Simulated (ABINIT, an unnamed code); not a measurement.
# A GW chain in ABINIT: GeS (Pnma), part 2 of 3

Aim: the G0W0 gap of GeS (Pnma) on PBE, step by step.

ABINIT 10.8.3; PBE and many-body steps on it, plane waves. Known limits of the many-body steps: not at the basis limit; no spin-orbit coupling; coarse k mesh.

So far. Step 2 (Ground state): The gap is direct, at Γ.

### Step 3. Bands along the symmetry lines

Level of this step: DFT, PBE, plane waves, norm-conserving pseudopotentials (ABINIT).

The cheap functional maps the bands first; the places of the edges decide which points the dearer methods must see.

File run.abi:

```
acell 3*1.0 Angstrom
rprim 
  10.481000000000 0.000000000000 0.000000000000
  0.000000000000 3.646000000000 0.000000000000
  0.000000000000 0.000000000000 4.299000000000
ntypat 2
znucl 32 16
natom 8
typat 1 1 1 1 2 2 2 2
xred 
  0.122100000000 0.250000000000 0.127700000000
  0.377900000000 0.750000000000 0.627700000000
  0.622100000000 0.250000000000 0.372300000000
  0.877900000000 0.750000000000 0.872300000000
  0.849500000000 0.250000000000 0.502300000000
  0.650500000000 0.750000000000 0.002300000000
  0.349500000000 0.250000000000 0.997700000000
  0.150500000000 0.750000000000 0.497700000000
pp_dirpath "pseudos"
pseudos "Ge.upf, S.upf"
ecut 56
iscf -2
irdden 1
kptopt 0
nkpt 40
kpt 
  0.00000000 0.00000000 0.00000000
  0.16666667 0.00000000 0.00000000
  0.33333333 0.00000000 0.00000000
  0.50000000 0.00000000 0.00000000
  0.50000000 0.16666667 0.00000000
  0.50000000 0.33333333 0.00000000
  0.50000000 0.50000000 0.00000000
  0.33333333 0.50000000 0.00000000
  0.16666667 0.50000000 0.00000000
  0.00000000 0.50000000 0.00000000
  0.00000000 0.33333333 0.00000000
  0.00000000 0.16666667 0.00000000
  0.00000000 0.00000000 0.00000000
  0.00000000 0.00000000 0.16666667
  0.00000000 0.00000000 0.33333333
  0.00000000 0.00000000 0.50000000
  0.16666667 0.00000000 0.50000000
  0.33333333 0.00000000 0.50000000
  0.50000000 0.00000000 0.50000000
  0.50000000 0.16666667 0.50000000
  0.50000000 0.33333333 0.50000000
  0.50000000 0.50000000 0.50000000
  0.33333333 0.50000000 0.50000000
  0.16666667 0.50000000 0.50000000
  0.00000000 0.50000000 0.50000000
  0.00000000 0.33333333 0.50000000
  0.00000000 0.16666667 0.50000000
  0.00000000 0.00000000 0.50000000
  0.50000000 0.00000000 0.00000000
  0.50000000 0.00000000 0.16666667
  0.50000000 0.00000000 0.33333333
  0.50000000 0.00000000 0.50000000
  0.00000000 0.50000000 0.00000000
  0.00000000 0.50000000 0.16666667
  0.00000000 0.50000000 0.33333333
  0.00000000 0.50000000 0.50000000
  0.50000000 0.50000000 0.00000000
  0.50000000 0.50000000 0.16666667
  0.50000000 0.50000000 0.33333333
  0.50000000 0.50000000 0.50000000
istwfk *1
nband 63
nbdbuf 2
tolwfr 1e-08
nstep 40
prtwf 0
prtvol 0
indata_prefix "in"
outdata_prefix "out"
tmpdata_prefix "tmp"
```

On the command line:

```console
$ OMP_NUM_THREADS=1 mpirun -n 16 abinit run.abi > log
```

Numbers of over 12 decimals in the logs are rounded to 6 here.

The program printed:

```text
.Version 10.8.3 of ABINIT. v10.8.2 released Aug 2026.

 Symmetries : space group Pn m a (# 62); Bravais oP (primitive ortho.)
[... echo of the input left out ...]
== DATASET  1 ==================================================================
-   mpi_nproc: 16, omp_nthreads: 1 (-1 if OMP is not activated)
-    --> not optimal distribution: autoparal keyword recommended in input file <--

--- !DatasetInfo
iteration_state: {dtset: 1, }
dimensions: {natom: 8, nkpt: 40, mband: 63, nsppol: 1, nspinor: 1, nspden: 1, mpw: 22250, }
cutoff_energies: {ecut:  56.0, pawecutdg:  -1.0, }
electrons: {nelect:   1.12000000E+02, charge:   0.00000000E+00, occopt:   1.00000000E+00, tsmear:   1.00000000E-02, }

 Real(R)+Recip(G) space primitive vectors, cartesian coordinates (Bohr,Bohr^-1):
 R(1)= 19.8062195  0.0000000  0.0000000  G(1)=  0.0504892  0.0000000  0.0000000
 R(2)=  0.0000000  6.8899415  0.0000000  G(2)=  0.0000000  0.1451391  0.0000000
 R(3)=  0.0000000  0.0000000  8.1239326  G(3)=  0.0000000  0.0000000  0.1230931
 Unit cell volume ucvol=  1.1086218E+03 bohr^3
 Angles (23,13,12)=  9.00000000E+01  9.00000000E+01  9.00000000E+01 degrees

 getcut: wavevector=  0.0000  0.0000  0.0000  ngfft= 135  48  60
         ecut(hartree)=     56.000   => boxcut(ratio)=   2.00837

--- Pseudopotential description ------------------------------------------------
- Ge Generated using ONCVPSP code by D. R. Hamann
- 32.00000  22.00000  171031                  znucl, zion, pspdat
12 -101130 2 -1 1560                          pspcod,pspxc,lmax,lloc,mmax
     nproj     2     2     2
  pspatm : epsatm=   22.66992952
         --- l  ekb(1:nproj) -->
             0    4.432229   -1.788817
             1   -6.573700   -1.731423
             2  -11.325254   -4.034754
 pspatm: atomic psp has been read  and splines computed

- S Generated using ONCVPSP code by D. R. Hamann
- 16.00000   6.00000  220131                  znucl, zion, pspdat
12 -101130 2 -1 1148                          pspcod,pspxc,lmax,lloc,mmax
     nproj     2     2     2
  pspatm : epsatm=    9.04179067
         --- l  ekb(1:nproj) -->
[...]
pspatm: atomic psp has been read  and splines computed

--------------------------------------------------------------------------------

================================================================================
 prteigrs : about to open file out_EIG
 Non-SCF case, kpt    1 (  0.00000  0.00000  0.00000), residuals and eigenvalues=
  3.61E-09  3.95E-09  2.68E-09  2.77E-09  5.10E-09  4.15E-09  2.03E-09  5.61E-09
  9.75E-09  3.84E-09  4.62E-09  5.92E-09  6.24E-09  5.79E-09  5.39E-09  2.25E-09
  3.50E-09  3.12E-09  8.19E-09  7.36E-09  4.46E-09  6.13E-09  4.28E-09  8.38E-09
[...]
4.00E-09  7.03E-09  3.94E-09  4.25E-09  8.65E-09  6.04E-09  1.74E-07
 -5.8106E+00 -5.8106E+00 -5.8106E+00 -5.8106E+00 -3.8685E+00 -3.8685E+00
[...]
--- !ResultsGS
iteration_state: {dtset: 1, }
comment   : Summary of ground state results
lattice_vectors:
- [ 19.8062195,   0.0000000,   0.0000000, ]
- [  0.0000000,   6.8899415,   0.0000000, ]
- [  0.0000000,   0.0000000,   8.1239326, ]
lattice_lengths: [  19.80622,    6.88994,    8.12393, ]
lattice_angles: [ 90.000,  90.000,  90.000, ] # degrees, (23, 13, 12)
lattice_volume:   1.1086218E+03
convergence: {deltae:  0.000E+00, res2:  0.000E+00, residm:  9.994E-09, diffor:  0.000E+00, }
etotal    :  -1.16267184E+03
entropy   :   0.00000000E+00
fermie    :   1.99302832E-01
cartesian_stress_tensor: null
pressure_GPa: null
xred      :
- [  1.2210E-01,   2.5000E-01,   1.2770E-01, Ge]
- [  3.7790E-01,   7.5000E-01,   6.2770E-01, Ge]
- [  6.2210E-01,   2.5000E-01,   3.7230E-01, Ge]
- [  8.7790E-01,   7.5000E-01,   8.7230E-01, Ge]
- [  8.4950E-01,   2.5000E-01,   5.0230E-01,  S]
- [  6.5050E-01,   7.5000E-01,   2.3000E-03,  S]
- [  3.4950E-01,   2.5000E-01,   9.9770E-01,  S]
- [  1.5050E-01,   7.5000E-01,   4.9770E-01,  S]
cartesian_forces: null
force_length_stats: {min: null, max: null, mean: null, }

 Integrated electronic density in atomic spheres:
 ------------------------------------------------
 Atom  Sphere_radius  Integrated_density
[...]
================================================================================

 ----iterations are completed or convergence reached----

 Mean square residual over all n,k,spin=   53.474E-10; max=  99.935E-10
 reduced coordinates (array xred) for    8 atoms
[...]
0.349500000000      0.250000000000      0.997700000000
       0.150500000000      0.750000000000      0.497700000000

 cartesian coordinates (angstrom) at end:
    1      1.279730     0.911500     0.548982
    2      3.960770     2.734500     2.698482
    3      6.520230     0.911500     1.600518
[...]
7      3.663110     0.911500     4.289112
    8      1.577390     2.734500     2.139612
 length scales=  1.889726125908  1.889726125908  1.889726125908 bohr
              =  1.000000000000  1.000000000000  1.000000000000 angstroms
 prteigrs : about to open file out_EIG
 Eigenvalues (hartree) for nkpt=  40  k points:
 kpt#   1, nband= 63, wtk=  1.00000, kpt=  0.0000  0.0000  0.0000 (reduced coord)
[...]
kpt#   2, nband= 63, wtk=  1.00000, kpt=  0.1667  0.0000  0.0000 (reduced coord)
[...]
kpt#   3, nband= 63, wtk=  1.00000, kpt=  0.3333  0.0000  0.0000 (reduced coord)
[...]
kpt#  39, nband= 63, wtk=  1.00000, kpt=  0.5000  0.5000  0.3333 (reduced coord)
[...]
0.30833    0.30833    0.30833    0.30833    0.34690    0.34690    0.34690
 kpt#  40, nband= 63, wtk=  1.00000, kpt=  0.5000  0.5000  0.5000 (reduced coord)
[...]
-0.09510   -0.09510   -0.09510   -0.09510    0.02444    0.02444    0.02444    0.02444
   0.04652    0.04652    0.04652    0.04652    0.14655    0.14655    0.14655    0.14655
   0.30393    0.30393    0.30393    0.30393    0.37864    0.37864    0.37864

== END DATASET(S) ==============================================================
================================================================================

 -outvars: echo values of variables after computation  --------
            nband          63
             nkpt          40
          spgroup          62
 [... the other variables as echoed above ...]

 Calculation completed.
```

Numbers from this step:

```yaml
gap: 1.131 eV
k_of_the_valence_top: 0, 0, 0
k_of_the_conduction_bottom: 0, 0, 0
least_direct_gap: 1.131 eV
```

The gap is 1.131 eV, as in the run before at this level.

Electronic bands along the path, in eV, zero at the top of the highest filled band:

| point | band 53 | band 54 | band 55 | band 56 | band 57 | band 58 | band 59 | band 60 |
| --- | --- | --- | --- | --- | --- | --- | --- | --- |
| Γ | -1.66 | -0.85 | -0.84 | 0.00 | 1.13 | 2.58 | 2.79 | 3.06 |
| X | -1.90 | -1.90 | -0.36 | -0.36 | 2.42 | 2.42 | 2.63 | 2.63 |
| S | -1.48 | -1.48 | -1.48 | -1.48 | 1.84 | 1.84 | 1.84 | 1.84 |
| Y | -1.45 | -1.45 | -1.11 | -1.11 | 1.56 | 1.56 | 1.60 | 1.60 |
| Γ | -1.66 | -0.85 | -0.84 | 0.00 | 1.13 | 2.58 | 2.79 | 3.06 |
| Z | -0.95 | -0.95 | -0.18 | -0.18 | 1.74 | 1.74 | 2.61 | 2.61 |
| U | -0.73 | -0.73 | -0.21 | -0.21 | 1.72 | 1.72 | 2.47 | 2.47 |
| R | -1.44 | -1.44 | -1.44 | -1.44 | 2.85 | 2.85 | 2.85 | 2.85 |
| T | -2.17 | -2.17 | -1.38 | -1.38 | 3.16 | 3.16 | 3.33 | 3.33 |
| Z | -0.95 | -0.95 | -0.18 | -0.18 | 1.74 | 1.74 | 2.61 | 2.61 |
| jump to X | -1.90 | -1.90 | -0.36 | -0.36 | 2.42 | 2.42 | 2.63 | 2.63 |
| U | -0.73 | -0.73 | -0.21 | -0.21 | 1.72 | 1.72 | 2.47 | 2.47 |
| jump to Y | -1.45 | -1.45 | -1.11 | -1.11 | 1.56 | 1.56 | 1.60 | 1.60 |
| T | -2.17 | -2.17 | -1.38 | -1.38 | 3.16 | 3.16 | 3.33 | 3.33 |
| jump to S | -1.48 | -1.48 | -1.48 | -1.48 | 1.84 | 1.84 | 1.84 | 1.84 |
| R | -1.44 | -1.44 | -1.44 | -1.44 | 2.85 | 2.85 | 2.85 | 2.85 |

### Step 4. Empty states on the mesh, 1×4×4 mesh, 430 bands

The sums over transitions need many empty states on a uniform mesh; this step solves for them.

File run.abi:

```
acell 3*1.0 Angstrom
rprim 
  10.481000000000 0.000000000000 0.000000000000
  0.000000000000 3.646000000000 0.000000000000
  0.000000000000 0.000000000000 4.299000000000
ntypat 2
znucl 32 16
natom 8
typat 1 1 1 1 2 2 2 2
xred 
  0.122100000000 0.250000000000 0.127700000000
  0.377900000000 0.750000000000 0.627700000000
  0.622100000000 0.250000000000 0.372300000000
  0.877900000000 0.750000000000 0.872300000000
  0.849500000000 0.250000000000 0.502300000000
  0.650500000000 0.750000000000 0.002300000000
  0.349500000000 0.250000000000 0.997700000000
  0.150500000000 0.750000000000 0.497700000000
pp_dirpath "pseudos"
pseudos "Ge.upf, S.upf"
ecut 56
ngkpt 1 4 4
nshiftk 1
shiftk 0 0 0
kptopt 1
chksymbreak 0
iscf -2
irdden 1
istwfk *1
nband 430
nbdbuf 38
tolwfr 1e-09
nstep 60
prtvol 0
indata_prefix "in"
outdata_prefix "out"
tmpdata_prefix "tmp"
```

On the command line:

```console
$ OMP_NUM_THREADS=1 mpirun -n 9 abinit run.abi > log
```

The program printed:

```text
.Version 10.8.3 of ABINIT. v10.8.2 released Aug 2026.

 Symmetries : space group Pn m a (# 62); Bravais oP (primitive ortho.)
[... echo of the input left out ...]
== DATASET  1 ==================================================================
-   mpi_nproc: 9, omp_nthreads: 1 (-1 if OMP is not activated)

--- !DatasetInfo
iteration_state: {dtset: 1, }
dimensions: {natom: 8, nkpt: 9, mband: 430, nsppol: 1, nspinor: 1, nspden: 1, mpw: 22228, }
cutoff_energies: {ecut:  56.0, pawecutdg:  -1.0, }
electrons: {nelect:   1.12000000E+02, charge:   0.00000000E+00, occopt:   1.00000000E+00, tsmear:   1.00000000E-02, }

 Real(R)+Recip(G) space primitive vectors, cartesian coordinates (Bohr,Bohr^-1):
 R(1)= 19.8062195  0.0000000  0.0000000  G(1)=  0.0504892  0.0000000  0.0000000
 R(2)=  0.0000000  6.8899415  0.0000000  G(2)=  0.0000000  0.1451391  0.0000000
 R(3)=  0.0000000  0.0000000  8.1239326  G(3)=  0.0000000  0.0000000  0.1230931
 Unit cell volume ucvol=  1.1086218E+03 bohr^3
 Angles (23,13,12)=  9.00000000E+01  9.00000000E+01  9.00000000E+01 degrees

 getcut: wavevector=  0.0000  0.0000  0.0000  ngfft= 135  48  60
         ecut(hartree)=     56.000   => boxcut(ratio)=   2.00837

--- Pseudopotential description ------------------------------------------------
- Ge Generated using ONCVPSP code by D. R. Hamann
- 32.00000  22.00000  171031                  znucl, zion, pspdat
12 -101130 2 -1 1560                          pspcod,pspxc,lmax,lloc,mmax
     nproj     2     2     2
  pspatm : epsatm=   22.66992952
         --- l  ekb(1:nproj) -->
             0    4.432229   -1.788817
             1   -6.573700   -1.731423
             2  -11.325254   -4.034754
 pspatm: atomic psp has been read  and splines computed

- S Generated using ONCVPSP code by D. R. Hamann
- 16.00000   6.00000  220131                  znucl, zion, pspdat
12 -101130 2 -1 1148                          pspcod,pspxc,lmax,lloc,mmax
     nproj     2     2     2
  pspatm : epsatm=    9.04179067
         --- l  ekb(1:nproj) -->
[...]
pspatm: atomic psp has been read  and splines computed

--------------------------------------------------------------------------------

================================================================================
 prteigrs : about to open file out_EIG
 Non-SCF case, kpt    1 (  0.00000  0.00000  0.00000), residuals and eigenvalues=
  3.60E-10  2.92E-10  2.93E-10  2.37E-10  3.59E-10  4.22E-10  2.87E-10  4.29E-10
  3.60E-10  3.57E-10  4.13E-10  2.88E-10  3.90E-10  3.38E-10  4.04E-10  3.49E-10
  9.25E-11  4.31E-11  9.31E-10  1.04E-10  5.17E-11  1.20E-10  5.49E-11  4.41E-11
[...]
2.14E-05  3.45E-04  1.01E-04  9.80E-05  1.37E-04  7.13E-04
 -5.8106E+00 -5.8106E+00 -5.8106E+00 -5.8106E+00 -3.8685E+00 -3.8685E+00
 -3.8685E+00 -3.8685E+00 -3.8682E+00 -3.8682E+00 -3.8682E+00 -3.8682E+00
[...]
3.4580E+00  3.4628E+00  3.4695E+00  3.4719E+00  3.4760E+00  3.5102E+00
  3.5351E+00  3.5382E+00  3.5389E+00  3.5422E+00
 prteigrs : prtvol=0 or 1, do not print more k-points.

--- !ResultsGS
iteration_state: {dtset: 1, }
comment   : Summary of ground state results
lattice_vectors:
- [ 19.8062195,   0.0000000,   0.0000000, ]
- [  0.0000000,   6.8899415,   0.0000000, ]
- [  0.0000000,   0.0000000,   8.1239326, ]
lattice_lengths: [  19.80622,    6.88994,    8.12393, ]
lattice_angles: [ 90.000,  90.000,  90.000, ] # degrees, (23, 13, 12)
lattice_volume:   1.1086218E+03
convergence: {deltae:  0.000E+00, res2:  0.000E+00, residm:  9.994E-10, diffor:  0.000E+00, }
etotal    :  -1.16267184E+03
entropy   :   0.00000000E+00
fermie    :   1.99302832E-01
cartesian_stress_tensor: null
pressure_GPa: null
xred      :
- [  1.2210E-01,   2.5000E-01,   1.2770E-01, Ge]
- [  3.7790E-01,   7.5000E-01,   6.2770E-01, Ge]
- [  6.2210E-01,   2.5000E-01,   3.7230E-01, Ge]
- [  8.7790E-01,   7.5000E-01,   8.7230E-01, Ge]
- [  8.4950E-01,   2.5000E-01,   5.0230E-01,  S]
- [  6.5050E-01,   7.5000E-01,   2.3000E-03,  S]
- [  3.4950E-01,   2.5000E-01,   9.9770E-01,  S]
- [  1.5050E-01,   7.5000E-01,   4.9770E-01,  S]
cartesian_forces: null
force_length_stats: {min: null, max: null, mean: null, }

 Integrated electronic density in atomic spheres:
 ------------------------------------------------
 Atom  Sphere_radius  Integrated_density
[...]
================================================================================

 ----iterations are completed or convergence reached----

 Mean square residual over all n,k,spin=   41.609E-11; max=  99.940E-11
 reduced coordinates (array xred) for    8 atoms
[...]
0.349500000000      0.250000000000      0.997700000000
       0.150500000000      0.750000000000      0.497700000000

 cartesian coordinates (angstrom) at end:
    1      1.279730     0.911500     0.548982
    2      3.960770     2.734500     2.698482
[...]
7      3.663110     0.911500     4.289112
    8      1.577390     2.734500     2.139612
 length scales=  1.889726125908  1.889726125908  1.889726125908 bohr
              =  1.000000000000  1.000000000000  1.000000000000 angstroms
 prteigrs : about to open file out_EIG
 Eigenvalues (hartree) for nkpt=   9  k points:
 kpt#   1, nband=430, wtk=  0.06250, kpt=  0.0000  0.0000  0.0000 (reduced coord)
[...]
3.39508    3.39909    3.40258    3.40273    3.40699    3.40877    3.41782    3.43397
   3.43446    3.44963    3.45008    3.45405    3.45805    3.46282    3.46952    3.47188
   3.47604    3.51023    3.53514    3.53822    3.53894    3.54219
 prteigrs : prtvol=0 or 1, do not print more k-points.

== END DATASET(S) ==============================================================
================================================================================

 -outvars: echo values of variables after computation  --------
            nband         430
             nkpt           9
          spgroup          62
 [... the other variables as echoed above ...]

 Calculation completed.
```

This step gave:

- gap: 1.131 eV
- k of the valence top: 0, 0, 0
- k of the conduction bottom: 0, 0, 0
- least direct gap: 1.131 eV
- k points computed: 9
- lowest point of the top converged band, above the valence top: 83.2924 eV

On this mesh the gap is 1.131 eV.

### Step 5. Screening, 1×4×4 mesh, 392 bands, screening to 217.7 eV

The RPA dielectric matrix is built and inverted for each q.

This step: RPA screening on PBE, plane waves, norm-conserving pseudopotentials.

Changes to run.abi since step 4:

```diff
@@ -26,10 +26,11 @@
 chksymbreak 0
-iscf -2
-irdden 1
 istwfk *1
-nband 430
-nbdbuf 38
-tolwfr 1e-09
-nstep 60
-prtvol 0
+occopt 1
+irdwfk 1
+optdriver 3
+nband 392
+ecuteps 8
+inclvkb 2
+awtr 1
+symchi 1
 indata_prefix "in"
@@ -37 +38,2 @@
 tmpdata_prefix "tmp"
+gwmem 10
```

On the command line:

```console
$ OMP_NUM_THREADS=1 mpirun -n 16 abinit run.abi > log
```

The program printed:

```text
.Version 10.8.3 of ABINIT. v10.8.2 released Aug 2026.

 Symmetries : space group Pn m a (# 62); Bravais oP (primitive ortho.)
[... echo of the input left out ...]
== DATASET  1 ==================================================================
-   mpi_nproc: 16, omp_nthreads: 1 (-1 if OMP is not activated)

--- !DatasetInfo
iteration_state: {dtset: 1, }
dimensions: {natom: 8, nkpt: 9, mband: 392, nsppol: 1, nspinor: 1, nspden: 1, mpw: 22228, }
cutoff_energies: {ecut:  56.0, pawecutdg:  -1.0, }
electrons: {nelect:   1.12000000E+02, charge:   0.00000000E+00, occopt:   1.00000000E+00, tsmear:   1.00000000E-02, }

 SCREENING: Calculation of the susceptibility and dielectric matrices

 Based on a program developped by R.W. Godby, V. Olevano, G. Onida, and L. Reining.
 Incorporated in ABINIT by V. Olevano, G.-M. Rignanese, and M. Torrent.
.Using double precision arithmetic ; gwpc =  8

[... cell and pseudopotentials left out ...]
--------------------------------------------------------------------------------

 ==== K-mesh for the wavefunctions ====
 Number of points in the irreducible wedge :     9
[... list of points left out ...]
 Together with  8 symmetry operations and time-reversal symmetry
 yields    16 points in the full Brillouin Zone.

 ==== Q-mesh for the screening function ====
 Number of points in the irreducible wedge :     9
[... list of points left out ...]
 Together with  8 symmetry operations and time-reversal symmetry
 yields    16 points in the full Brillouin Zone.

 setmesh: FFT mesh size selected  =    96x   32x   40
          total number of points  =       122880

 vcoul_init : cutoff-mode = AUXILIARY_FUNCTION
 q-points for optical limit:   1
     1)      0.000010    0.000020    0.000030

- screening: taking advantage of time-reversal symmetry
- Maximum band index for partially occupied states nbvw = 56
- Remaining bands to be divided among processors   nbcw = 336
- Number of bands treated by each node ~21

 Number of electrons calculated from density =  112.0000; Expected =  112.0000
 average of density, n =  0.101026
 r_s =    1.3320
 omega_plasma =   30.6601 [eV]

 calculating chi0 at frequencies [eV] :
  1    0.000000E+00    0.000000E+00
  2    0.000000E+00    3.066005E+01

--------------------------------------------------------------------------------
  q-point number  1        q = ( 0.000000, 0.000000, 0.000000) [r.l.u.]
--------------------------------------------------------------------------------
[... chi0 elements left out ...]
 For q-point:  0.000010 0.000020 0.000030
  dielectric constant =  11.8407
  dielectric constant without local fields =  13.6904

  Average fulfillment of the sum rule on Im[epsilon] for q-point    1 :     46.87  [%]
[... wings left out ...]
  q-point number  2        q = ( 0.000000, 0.250000, 0.000000) [r.l.u.]
--------------------------------------------------------------------------------
[... chi0 elements left out ...]
  Average fulfillment of the sum rule on Im[epsilon] for q-point    2 :     47.92  [%]

 [... 7 further q-points ...]
```

Numbers from this step:

```
ε∞ with local fields, on this mesh, along the program's q direction : 11.84
the same without local fields                                       : 13.69
plasma frequency                                                    : 30.66 eV
plane waves in the screening matrix                                 : 1203
```

Local fields lower ε∞ by 14 %. On a Γ-centred mesh this coarse the value itself is usually too large, while a short band sum pulls it down.

(Part 2 of 3 ends here.)

[Paths, hosts, dates, memory and timing lines, banners, echoed tables and standing remarks are left out of the program output.]

[Logs are printed without paths, hosts, clocks, repeated set-up lines and the standing remarks that a program may print on its own settings, such as how far it seeks lower states.]

[Runs of the session that timed out or met a known fault of the program may be left out.]

[Hosts, paths, dates, database ids (printed as entryN), source tags and the programs' standing remarks are cut or masked in the printed files.]

[G0W0 gaps are taken among the corrected bands and points alone; a level outside them can change the order at an edge.]

[Where the unnamed code stands beside ABINIT at settings called matched, ABINIT's density can come from a denser mesh and the files from another edition; pairs whose starting gaps differed by over 0.03 eV were left out, so agreement reads better than it is.]
